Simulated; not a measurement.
# Charge state +2 of Si_Ca in CaO (Fm-3m)

Wanted: the geometry of Si_Ca at charge +2 in CaO (Fm-3m), and the states that it brings. We take a cell of 64 host atoms with 1 Ca taken out and 1 Si put in.

Main program and level: unnamed code; plane-wave PAW DFT, PBE; relaxation and single points of a defect supercell at fixed charge in a uniform background.

### Step 1. The structure

The cell holds 64 atoms: 31 Ca, 32 O and 1 Si. Cell: a = 9.660 Å, b = 9.660 Å, c = 9.660 Å, α = 90.0°, β = 90.0°, γ = 90.0°. It derives from CaO (space group Fm-3m). Nearest the centre at fractional (0.500, 0.500, 0.500): Si57 at 0.00 Å, O31 at 2.42 Å, O61 at 2.42 Å, O53 at 2.42 Å, O63 at 2.42 Å, O62 at 2.42 Å, O46 at 2.42 Å, Ca12 at 3.42 Å. The cell carries charge +2.

As a file:

```xyz
64
Lattice="9.6604 0.0000 0.0000 0.0000 9.6604 0.0000 0.0000 0.0000 9.6604" Properties=species:S:1:pos:R:3 pbc="T T T"
Ca    0.0000    0.0000    0.0000
Ca    0.0000    2.4151    2.4151
Ca    2.4151    0.0000    2.4151
Ca    2.4151    2.4151    0.0000
O     0.0000    0.0000    2.4151
O     0.0000    2.4151    0.0000
O     2.4151    0.0000    0.0000
O     2.4151    2.4151    2.4151
Ca    0.0000    0.0000    4.8302
Ca    0.0000    2.4151    7.2453
Ca    2.4151    0.0000    7.2453
Ca    2.4151    2.4151    4.8302
O     0.0000    0.0000    7.2453
O     0.0000    2.4151    4.8302
O     2.4151    0.0000    4.8302
O     2.4151    2.4151    7.2453
Ca    0.0000    4.8302    0.0000
Ca    0.0000    7.2453    2.4151
Ca    2.4151    4.8302    2.4151
Ca    2.4151    7.2453    0.0000
O     0.0000    4.8302    2.4151
O     0.0000    7.2453    0.0000
O     2.4151    4.8302    0.0000
O     2.4151    7.2453    2.4151
Ca    0.0000    4.8302    4.8302
Ca    0.0000    7.2453    7.2453
Ca    2.4151    4.8302    7.2453
Ca    2.4151    7.2453    4.8302
O     0.0000    4.8302    7.2453
O     0.0000    7.2453    4.8302
O     2.4151    4.8302    4.8302
O     2.4151    7.2453    7.2453
Ca    4.8302    0.0000    0.0000
Ca    4.8302    2.4151    2.4151
Ca    7.2453    0.0000    2.4151
Ca    7.2453    2.4151    0.0000
O     4.8302    0.0000    2.4151
O     4.8302    2.4151    0.0000
O     7.2453    0.0000    0.0000
O     7.2453    2.4151    2.4151
Ca    4.8302    0.0000    4.8302
Ca    4.8302    2.4151    7.2453
Ca    7.2453    0.0000    7.2453
Ca    7.2453    2.4151    4.8302
O     4.8302    0.0000    7.2453
O     4.8302    2.4151    4.8302
O     7.2453    0.0000    4.8302
O     7.2453    2.4151    7.2453
Ca    4.8302    4.8302    0.0000
Ca    4.8302    7.2453    2.4151
Ca    7.2453    4.8302    2.4151
Ca    7.2453    7.2453    0.0000
O     4.8302    4.8302    2.4151
O     4.8302    7.2453    0.0000
O     7.2453    4.8302    0.0000
O     7.2453    7.2453    2.4151
Si    4.8302    4.8302    4.8302
Ca    4.8302    7.2453    7.2453
Ca    7.2453    4.8302    7.2453
Ca    7.2453    7.2453    4.8302
O     4.8302    4.8302    7.2453
O     4.8302    7.2453    4.8302
O     7.2453    4.8302    4.8302
O     7.2453    7.2453    7.2453
```

Screening for the image-charge correction: ε∞ = 3.79, ε0 = 16.74, from a response run on this crystal (DFPT, PBE) at that run's own cell.

The cell's shortest repeat is 9.7 Å.

### Step 2. Relaxation, PBE

Random displacements of about 0.03 Å break the site symmetry at the start, so that the relaxation can reach a distorted minimum if there is one. Forces are taken at the zone centre alone. The cell holds 2 electrons fewer than the neutral one, with a uniform background that keeps it neutral on the whole.

The input, qp2.relax_smeared/input.yaml:

```yaml
crystal:
  lattice:
    - [4.83021057, 0.0, 0.0]
    - [0.0, 4.83021057, 0.0]
    - [0.0, 0.0, 4.83021057]
  atoms:
    - { symbol: Ca, position: [0.0, 0.0, 0.0] }
    - { symbol: Ca, position: [0.0, 0.5, 0.5] }
    - { symbol: Ca, position: [0.5, 0.0, 0.5] }
    - { symbol: Ca, position: [0.5, 0.5, 0.0] }
    - { symbol: O, position: [0.0, 0.0, 0.5] }
    - { symbol: O, position: [0.0, 0.5, 0.0] }
    - { symbol: O, position: [0.5, 0.0, 0.0] }
    - { symbol: O, position: [0.5, 0.5, 0.5] }
  supercell: [2, 2, 2]
  defects: [{ substitution: { at: 56, symbol: Si } }]
total_charge: 2
basis:
  ecutwfc: 420
  xc_grid: 2
hamiltonian:
  xc: pbe
  pseudopotentials: { kind: paw, paw: { folder: soft_1 } }
kpoints:
  mp_grid: { grid: [1, 1, 1] }
scf:
  occupations: { method: fermi_dirac, width: 0.01 }
  max_iter: 60
output:
  forces: true
  charged_corrections: { epsilon: 3.79, static_epsilon: 16.74 }
relax:
  f_tol: 0.008
  max_steps: 80
  random_displacement: { amplitude: 0.03, seed: 5 }
checkpoint:
  write: "../qp2.relax_smeared.run"
  compress: false
  write_wavefunctions: true
  write_every: 100000
```

Started as:

```bash
$ dft run input.yaml --threads 4 --pin off --max-ram 7536MiB --backend cpu --events-out ev --progress --plain --runs-dir out
```

Numbers of over 12 decimals in the logs are rounded to 6 here.

Log:

```text
[... repeated set-up lines and file paths are left out, and long positions are rounded to six places ...]
Engine: dft, aarch64-unknown-linux-gnu
Pseudopotentials: kind: paw
Pseudopotential: Ca, paw, valence charge 10, recommended cutoff 420 eV (normal), soft_1/Ca.paw
Pseudopotential: O, paw, valence charge 6, recommended cutoff 420 eV (normal), soft_1/O.paw
Pseudopotential: Si, paw, valence charge 4, recommended cutoff 420 eV (normal), soft_1/Si.paw
Functional definition: PBE
  parameter kappa = 0.804
  parameter beta = 0.066725
  exchange = pbe_x(kappa = kappa, mu = beta*pi^2/3)
  correlation = pbe_c(beta = beta)
Crystal: 64 atoms, lattice volume = 901.547 Å³
Basis set: ecut = 420 eV, 17557 PW (Γ), exchange–correlation on 144×144×144 points (8 copies of the dense FFT grid, shifted against one another)
Bands: 316, of which v1, the nominal top of the filled ones, is band 252 counted from 1 (251 counted from 0)
Symmetry: 1 space group operations
k-points: 1
Non-local potential: Ca, projectors of the file, l = 0: 3, l = 1: 2, l = 2: 2
Non-local potential: O, projectors of the file, l = 0: 2, l = 1: 2, l = 2: 1
Non-local potential: Si, projectors of the file, l = 0: 2, l = 1: 2, l = 2: 1
PAW form: soft (Blöchl's): semilocal exchange-correlation on the pseudo side does not see the compensation charge
PAW one-centre angular grid: Ca, 110 points (default); XC on 64 Gauss nodes
PAW one-centre angular grid: O, 110 points (default); XC on 64 Gauss nodes
PAW one-centre angular grid: Si, 110 points (default); XC on 64 Gauss nodes
Initial density: superposition of atomic densities (chi_scale 0.1, normalization cell, long waves kept (reshape's long-wave potential 0.26 eV rms))
Initial wavefunctions: pseudopotential atomic-orbital guess
Functional: x = pbe(κ = 0.804, μ = 0.219515), c = pbe(β = 0.066725)
SCF iter   1: F=—  HF=-75263.943390 eV  |F-HF|=—  |Δ(HF+E_count)|=         —  Δρ=9.83e-2  dr2=1.15e2  ethr=3.10e-3  ⟨swp⟩=7.0  Hψ=1323  notcnv=0  defer=35
preconditioner: auto → Resta (q_TF=auto, 2.476 Å⁻¹)  ε∞=3.5  [insulator: Δε(μ)=1.543 eV  Ē_g=16.578 eV  σ=0.010 eV  W_gap=1.00  n_scr=250 (ndim 8)  ℏωp=26.0 eV  f_vac=0.000  D(μ)=0.00/eV (n_scr^D=0)  ε∞_Penn≈3.5]
SCF iter   2: F=—  HF=-75237.233462 eV  |F-HF|=—  |Δ(HF+E_count)|=    2.67e1  Δρ=2.98e-2  dr2=1.64e1  ethr=3.10e-3  ⟨swp⟩=4.0  Hψ=622  notcnv=0  defer=60
SCF iter   3: F=—  HF=-75234.453005 eV  |F-HF|=—  |Δ(HF+E_count)|=    2.78e0  Δρ=1.43e-2  dr2=3.10e0  ethr=3.10e-3  ⟨swp⟩=3.0  Hψ=467  notcnv=0  defer=60
SCF iter   4: F=—  HF=-75235.691677 eV  |F-HF|=—  |Δ(HF+E_count)|=    1.24e0  Δρ=1.96e-2  dr2=8.84e0  ethr=6.15e-4  ⟨swp⟩=12.0  Hψ=1603  notcnv=0  defer=57  recentre
SCF iter   5: F=—  HF=-75234.538228 eV  |F-HF|=—  |Δ(HF+E_count)|=    1.15e0  Δρ=8.22e-3  dr2=1.39e0  ethr=6.15e-4  ⟨swp⟩=4.0  Hψ=476  notcnv=0  defer=57
SCF iter   6: F=—  HF=-75234.943732 eV  |F-HF|=—  |Δ(HF+E_count)|=   4.06e-1  Δρ=1.37e-2  dr2=4.62e0  ethr=2.77e-4  ⟨swp⟩=4.0  Hψ=473  notcnv=0  defer=57  recentre
SCF iter   7: F=—  HF=-75234.773718 eV  |F-HF|=—  |Δ(HF+E_count)|=   1.70e-1  Δρ=1.32e-2  dr2=4.26e0  ethr=2.77e-4  ⟨swp⟩=3.0  Hψ=265  notcnv=0  defer=57
SCF iter   8: F=—  HF=-75234.700621 eV  |F-HF|=—  |Δ(HF+E_count)|=   7.31e-2  Δρ=6.78e-3  dr2=1.30e0  ethr=2.77e-4  ⟨swp⟩=3.0  Hψ=376  notcnv=0  defer=57
SCF iter   9: F=—  HF=-75234.676757 eV  |F-HF|=—  |Δ(HF+E_count)|=   2.39e-2  Δρ=6.60e-3  dr2=1.17e0  ethr=2.58e-4  ⟨swp⟩=1.0  Hψ=259  notcnv=0  defer=57
SCF iter  10: F=—  HF=-75234.643866 eV  |F-HF|=—  |Δ(HF+E_count)|=   3.29e-2  Δρ=4.40e-3  dr2=5.32e-1  ethr=2.33e-4  ⟨swp⟩=1.0  Hψ=259  notcnv=0  defer=57
SCF iter  11: F=—  HF=-75234.650706 eV  |F-HF|=—  |Δ(HF+E_count)|=   6.84e-3  Δρ=8.13e-3  dr2=1.73e0  ethr=1.05e-4  ⟨swp⟩=3.0  Hψ=265  notcnv=0  defer=57  recentre
SCF iter  12: F=—  HF=-75234.638621 eV  |F-HF|=—  |Δ(HF+E_count)|=   1.21e-2  Δρ=3.69e-3  dr2=3.57e-1  ethr=1.05e-4  ⟨swp⟩=1.0  Hψ=364  notcnv=0  defer=57
SCF iter  13: F=—  HF=-75234.636318 eV  |F-HF|=—  |Δ(HF+E_count)|=   2.30e-3  Δρ=1.65e-3  dr2=7.19e-2  ethr=7.09e-5  ⟨swp⟩=1.0  Hψ=259  notcnv=0  defer=57
SCF iter  14: F=—  HF=-75234.636143 eV  |F-HF|=—  |Δ(HF+E_count)|=   1.74e-4  Δρ=1.33e-3  dr2=4.62e-2  ethr=1.43e-5  ⟨swp⟩=1.0  Hψ=259  notcnv=0  defer=57
SCF iter  15: F=—  HF=-75234.635733 eV  |F-HF|=—  |Δ(HF+E_count)|=   4.10e-4  Δρ=5.05e-4  dr2=6.67e-3  ethr=9.17e-6  ⟨swp⟩=1.0  Hψ=259  notcnv=0  defer=57
SCF iter  16: F=—  HF=-75234.635675 eV  |F-HF|=—  |Δ(HF+E_count)|=   5.76e-5  Δρ=1.49e-4  dr2=5.83e-4  ethr=1.32e-6  ⟨swp⟩=1.0  Hψ=259  notcnv=0  defer=57
SCF iter  17: F=—  HF=-75234.636595 eV  |F-HF|=—  |Δ(HF+E_count)|=   9.20e-4  Δρ=6.61e-5  dr2=1.09e-4  ethr=1.16e-7  ⟨swp⟩=3.0  Hψ=561  notcnv=0  defer=57
SCF iter  18: F=—  HF=-75234.636595 eV  |F-HF|=—  |Δ(HF+E_count)|=   4.01e-8  Δρ=1.70e-5  dr2=6.48e-6  ethr=2.16e-8  ⟨swp⟩=1.0  Hψ=259  notcnv=0  defer=57
SCF iter  19: F=—  HF=-75234.636595 eV  |F-HF|=—  |Δ(HF+E_count)|=   4.37e-7  Δρ=1.33e-5  dr2=4.43e-6  ethr=1.29e-9  ⟨swp⟩=1.0  Hψ=259  notcnv=0  defer=57
SCF iter  20: F=-75234.636595 eV  HF=-75234.636595 eV  |F-HF|=3.44e-7  |Δ(HF+E_count)|=   5.20e-8  Δρ=3.90e-6  dr2=3.72e-7  ethr=3.17e-10  ⟨swp⟩=2.0  Hψ=597  notcnv=0
SCF 1 converged in 20 iterations: F = -75234.636595 eV  dr2 = 3.72e-7
  greatest PAW one-centre occupation: 0.995 electrons in one spin orbital (limit 2), on the Ca atom at site 49 (counted from 0), in its partial waves of l = 0
relax step   1: F+E_penalty+E_count = -75234.63659495 eV  Δ(F+E_penalty+E_count) = +0.000e0 eV  max|allowed force component| = 1.631e0 eV/Å  Δτ_max = 0.0000 Å  (20 SCF iters, dr2 threshold 1.60e-6 eV, accepted)
[... the SCF cycles and remarks between the steps are left out from here to the last step ...]
relax step   2: F+E_penalty+E_count = -75236.98375039 eV  Δ(F+E_penalty+E_count) = -2.347e0 eV  max|allowed force component| = 2.005e0 eV/Å  Δτ_max = 0.1996 Å  (6 SCF iters, dr2 threshold 1.00e-4 eV, accepted)
relax step   3: F+E_penalty+E_count = -75238.66220577 eV  Δ(F+E_penalty+E_count) = -1.678e0 eV  max|allowed force component| = 1.068e0 eV/Å  Δτ_max = 0.1957 Å  (6 SCF iters, dr2 threshold 1.00e-4 eV, accepted)
relax step   4: F+E_penalty+E_count = -75239.30704430 eV  Δ(F+E_penalty+E_count) = -6.448e-1 eV  max|allowed force component| = 1.644e0 eV/Å  Δτ_max = 0.1961 Å  (7 SCF iters, dr2 threshold 1.00e-4 eV, accepted)
relax step   5: F+E_penalty+E_count = -75239.56072239 eV  Δ(F+E_penalty+E_count) = -2.537e-1 eV  max|allowed force component| = 1.382e-1 eV/Å  Δτ_max = 0.0873 Å  (5 SCF iters, dr2 threshold 1.00e-4 eV, accepted)
relax step   6: F+E_penalty+E_count = -75239.56842173 eV  Δ(F+E_penalty+E_count) = -7.699e-3 eV  max|allowed force component| = 6.611e-2 eV/Å  Δτ_max = 0.0121 Å  (6 SCF iters, dr2 threshold 1.19e-6 eV, accepted)
relax step   7: F+E_penalty+E_count = -75239.57047986 eV  Δ(F+E_penalty+E_count) = -2.058e-3 eV  max|allowed force component| = 4.991e-2 eV/Å  Δτ_max = 0.0084 Å  (6 SCF iters, dr2 threshold 2.73e-7 eV, accepted)
relax step   8: F+E_penalty+E_count = -75239.57186363 eV  Δ(F+E_penalty+E_count) = -1.384e-3 eV  max|allowed force component| = 4.969e-2 eV/Å  Δτ_max = 0.0193 Å  (7 SCF iters, dr2 threshold 5.70e-7 eV, accepted)
relax step   9: F+E_penalty+E_count = -75239.57673873 eV  Δ(F+E_penalty+E_count) = -4.875e-3 eV  max|allowed force component| = 7.466e-2 eV/Å  Δτ_max = 0.0501 Å  (7 SCF iters, dr2 threshold 1.41e-6 eV, accepted)
relax step  10: F+E_penalty+E_count = -75239.60215327 eV  Δ(F+E_penalty+E_count) = -2.541e-2 eV  max|allowed force component| = 2.871e-1 eV/Å  Δτ_max = 0.1049 Å  (7 SCF iters, dr2 threshold 5.52e-6 eV, accepted)
relax step  11: F+E_penalty+E_count = -75239.73594046 eV  Δ(F+E_penalty+E_count) = -1.338e-1 eV  max|allowed force component| = 7.263e-1 eV/Å  Δτ_max = 0.1895 Å  (6 SCF iters, dr2 threshold 8.24e-5 eV, accepted)
relax step  12: F+E_penalty+E_count = -75239.89767394 eV  Δ(F+E_penalty+E_count) = -1.617e-1 eV  max|allowed force component| = 3.427e-1 eV/Å  Δτ_max = 0.2000 Å  (6 SCF iters, dr2 threshold 1.00e-4 eV, accepted)
relax step  13: F+E_penalty+E_count = -75239.95532156 eV  Δ(F+E_penalty+E_count) = -5.765e-2 eV  max|allowed force component| = 1.632e-1 eV/Å  Δτ_max = 0.1211 Å  (6 SCF iters, dr2 threshold 2.61e-5 eV, accepted)
relax step  14: F+E_penalty+E_count = -75239.96116764 eV  Δ(F+E_penalty+E_count) = -5.846e-3 eV  max|allowed force component| = 4.562e-2 eV/Å  Δτ_max = 0.0214 Å  (6 SCF iters, dr2 threshold 5.93e-6 eV, accepted)
relax step  15: F+E_penalty+E_count = -75239.96274596 eV  Δ(F+E_penalty+E_count) = -1.578e-3 eV  max|allowed force component| = 2.719e-2 eV/Å  Δτ_max = 0.0105 Å  (7 SCF iters, dr2 threshold 1.63e-7 eV, accepted)
SCF iter   1: F=—  HF=-75239.961314 eV  |F-HF|=—  |Δ(HF+E_count)|=         —  Δρ=2.11e-4  dr2=4.54e-4  ethr=7.72e-7  ⟨swp⟩=6.0  Hψ=862  notcnv=0  defer=58
SCF iter   2: F=—  HF=-75239.961170 eV  |F-HF|=—  |Δ(HF+E_count)|=   1.44e-4  Δρ=9.85e-5  dr2=9.11e-5  ethr=9.00e-8  ⟨swp⟩=2.0  Hψ=582  notcnv=0  defer=58
SCF iter   3: F=—  HF=-75239.961055 eV  |F-HF|=—  |Δ(HF+E_count)|=   1.15e-4  Δρ=5.10e-5  dr2=1.96e-5  ethr=1.81e-8  ⟨swp⟩=2.0  Hψ=508  notcnv=0  defer=58
SCF iter   4: F=—  HF=-75239.962844 eV  |F-HF|=—  |Δ(HF+E_count)|=   1.79e-3  Δρ=1.61e-5  dr2=1.88e-6  ethr=3.89e-9  ⟨swp⟩=2.0  Hψ=477  notcnv=0  defer=58
SCF iter   5: F=—  HF=-75239.962844 eV  |F-HF|=—  |Δ(HF+E_count)|=   1.96e-7  Δρ=5.10e-6  dr2=1.92e-7  ethr=3.73e-10  ⟨swp⟩=2.0  Hψ=508  notcnv=0  defer=58
SCF iter   6: F=-75239.962844 eV  HF=-75239.962844 eV  |F-HF|=8.60e-9  |Δ(HF+E_count)|=   3.40e-8  Δρ=2.65e-6  dr2=4.78e-8  ethr=1.27e-11  ⟨swp⟩=4.0  Hψ=920  notcnv=0
SCF 16 converged in 6 iterations: F = -75239.962844 eV  dr2 = 4.78e-8
relax step  16: F+E_penalty+E_count = -75239.96284444 eV  Δ(F+E_penalty+E_count) = -9.849e-5 eV  max|allowed force component| = 2.721e-3 eV/Å  Δτ_max = 0.0049 Å  (6 SCF iters, accepted)
NSCF: frozen V_eff on 1 k-points
the band table was solved once a step of the walk had ended and its energy, with any forces and stress, was formed, with the checks that follow a solve (1291 applications of the Hamiltonian). They found nothing against the state; [...]
SCF converged after 6 iterations
Free energy (F): -75239.962844 eV
Harris-Foulkes:  -75239.962844 eV  (|F-HF|=8.60e-9)
Internal energy: -75239.962844 eV  (E = F + TS)
E sigma→0 (E₀):  -75239.962844 eV
Fermi energy:    9.282125 eV
--- Per-component energies (eV) ---
  E_band       = -3257.352156
  E_kinetic    = 13360.290530
  E_local      = -28567.645428  (includes V_loc(G=0)·N_el)
  E_nonlocal   = 4481.548366
  E_hartree    = 9516.122003
  E_xc         = -6359.452693
  E_vxc        = -7956.003177  (∫ρ·V_xc dr)
  E_paw        = -32531.121372  (= ΣΔE_a)
  E_vpaw       = -3607.802682  (= ΣTr[D̂ρ^β])
  E_aug_tail   = 0.024140  (compensation charges beyond the density's cutoff)
  E_ewald      = -35139.728391
  E_smearing   = -0.000000  (= −TS)
  E_closure    = -0.000000  (closes the sum)
  E_deformation_potential = 37.403871  (in the stress; not in F)
  Σ components = -75239.962844   (vs F -75239.962844, Δ=0.00e0)
--- Forces (eV/Å), atoms counted from 1 ---
  atom   1  Ca     0.00013653    -0.00016007    -0.00010618
  atom   2  Ca    -0.00001049     0.00004630     0.00025885
  [... 9 atoms left out ...]
  atom  12  Ca    -0.00014802     0.00005708     0.00059632
  [... 6 atoms left out ...]
  atom  19  Ca    -0.00037556     0.00002187    -0.00001148
  [... 11 atoms left out ...]
  atom  31  O      0.00017041    -0.00005405    -0.00062372
  [... 2 atoms left out ...]
  atom  34  Ca    -0.00001769    -0.00022964    -0.00006569
  [... 11 atoms left out ...]
  atom  46  O     -0.00032623     0.00003617    -0.00071277
  [... 6 atoms left out ...]
  atom  53  O     -0.00011467    -0.00011719     0.00065636
  [... 3 atoms left out ...]
  atom  57  Si     0.00042058     0.00021819     0.00272067
  [... 3 atoms left out ...]
  atom  61  O     -0.00026602    -0.00017520    -0.00101090
  atom  62  O     -0.00034895    -0.00089719    -0.00065123
  atom  63  O     -0.00058214    -0.00004973    -0.00065470
  [... 1 atom left out ...]
  max |Σ_I F_I| component: 8.23e-5 eV/Å
--- Charged-cell corrections in eV (Makov–Payne, q = +2.000 e, ε = 16.740) ---
  F (periodic)     = -75239.962844  (uncorrected; the corrections below are reported, never added to it)
  E_corr1          = +0.505284  (monopole, q²α_M/2εL)
  F Makov-Payne    = -75239.457561  (F + E_corr1; no measured alignment; for a localised charge, not one spread in a band: unchecked)
  no potential alignment in this run, which stands beside a crystal: run the host's input off dft write-host-input, and read the two finished runs by dft place-levels (neither reads a slab, a wire or a sheet, whose cell leaves a vacuum)
--- Band table (eV) ---
  k-point 0: bands = ["-30.8862", "-30.8854", "-30.4123", "-30.3225", [... 308 left out ...] "15.0630", "15.0860", "15.0908", "15.0910"]
--- Relaxed structure (16 steps of the walk, 16 accepted, 0 SCFs on fresh bases) ---
  F+E_penalty+E_count = -75239.96284444 eV   max|allowed force component| = 2.721e-3 eV/Å
  atoms:
    - { symbol: Ca, position: [0.000120, 3.436790318110048e-5, 0.001556] }
    - { symbol: Ca, position: [0.000116, 0.250712, 0.249689] }
    [... 9 atoms left out ...]
    - { symbol: Ca, position: [0.252499, 0.252418, 0.500570] }
    [... 6 atoms left out ...]
    - { symbol: Ca, position: [0.259887, 0.500019, 0.248373] }
    [... 11 atoms left out ...]
    - { symbol: O, position: [0.311350, 0.500110, 0.504064] }
    [... 2 atoms left out ...]
    - { symbol: Ca, position: [0.500107, 0.259801, 0.248366] }
    [... 11 atoms left out ...]
    - { symbol: O, position: [0.500212, 0.311239, 0.504068] }
    [... 6 atoms left out ...]
    - { symbol: O, position: [0.500115, 0.500027, 0.224065] }
    [... 3 atoms left out ...]
    - { symbol: Si, position: [0.500170, 0.500076, 0.535424] }
    [... 3 atoms left out ...]
    - { symbol: O, position: [0.500183, 0.500087, 0.715665] }
    - { symbol: O, position: [0.500212, 0.689106, 0.504093] }
    - { symbol: O, position: [0.689209, 0.500110, 0.504093] }
    [... 1 atom left out ...]
```

Wall time 86 s (4 threads of Arm Neoverse V2, shared host); peak memory 1.2 GiB.

The steps of the relaxation:

```tsv
step	energy less that of the first step (eV)	largest force component (eV/Å)
1	0.0000	1.6306
2	-2.3472	2.0049
3	-4.0256	1.0676
4	-4.6704	1.6437
5	-4.9241	0.1382
6	-4.9318	0.0661
7	-4.9339	0.0499
8	-4.9353	0.0497
9	-4.9401	0.0747
10	-4.9656	0.2871
11	-5.0993	0.7263
12	-5.2611	0.3427
13	-5.3187	0.1632
14	-5.3246	0.0456
15	-5.3262	0.0272
16	-5.3262	0.0027
```

The atoms that moved most (Å, from the sites as typed, ahead of the random displacement, the mean shift of all atoms taken out):

```tsv
atom	dx	dy	dz	length
O31	0.592	0.001	0.042	0.593
O46	0.001	0.591	0.042	0.593
O62	0.001	-0.588	0.043	0.590
O63	-0.588	0.001	0.043	0.590
Si57	0.001	0.000	0.345	0.345
O61	0.001	0.001	-0.329	0.329
O53	0.000	0.000	-0.248	0.248
O45	0.000	0.000	-0.102	0.102
```

The largest force component ends at 0.0027 eV/Å, within the tolerance of 0.008 eV/Å. The energy fell by 5.33 eV, counted from the randomly displaced start.

Neighbours of Si57 at the end:

```tsv
atom	distance (Å)
O61	1.741
O31	1.849
O46	1.849
O62	1.851
O63	1.851
O53	3.008
Ca59	3.225
Ca58	3.225
Ca42	3.226
Ca27	3.226
```

Among the atoms that came to bonding distance: O31–Si57 1.85 Å (from 2.42); O46–Si57 1.85 Å (from 2.42); O61–Si57 1.74 Å (from 2.42).

(Continued in part 2 of 2.)

[Logs are printed without paths, hosts, clocks, repeated set-up lines and the standing remarks that a program may print on its own settings, such as how far it seeks lower states.]

[Hosts, paths, dates, database ids (printed as entryN), source tags and the programs' standing remarks are cut or masked in the printed files.]

[A defect's name tells the site on which it was built; relaxed atoms can leave that site.]

[For some hosts the program warned that the k-mesh of the response run may be too coarse for force constants and the static dielectric constant; such warnings are not shown here.]
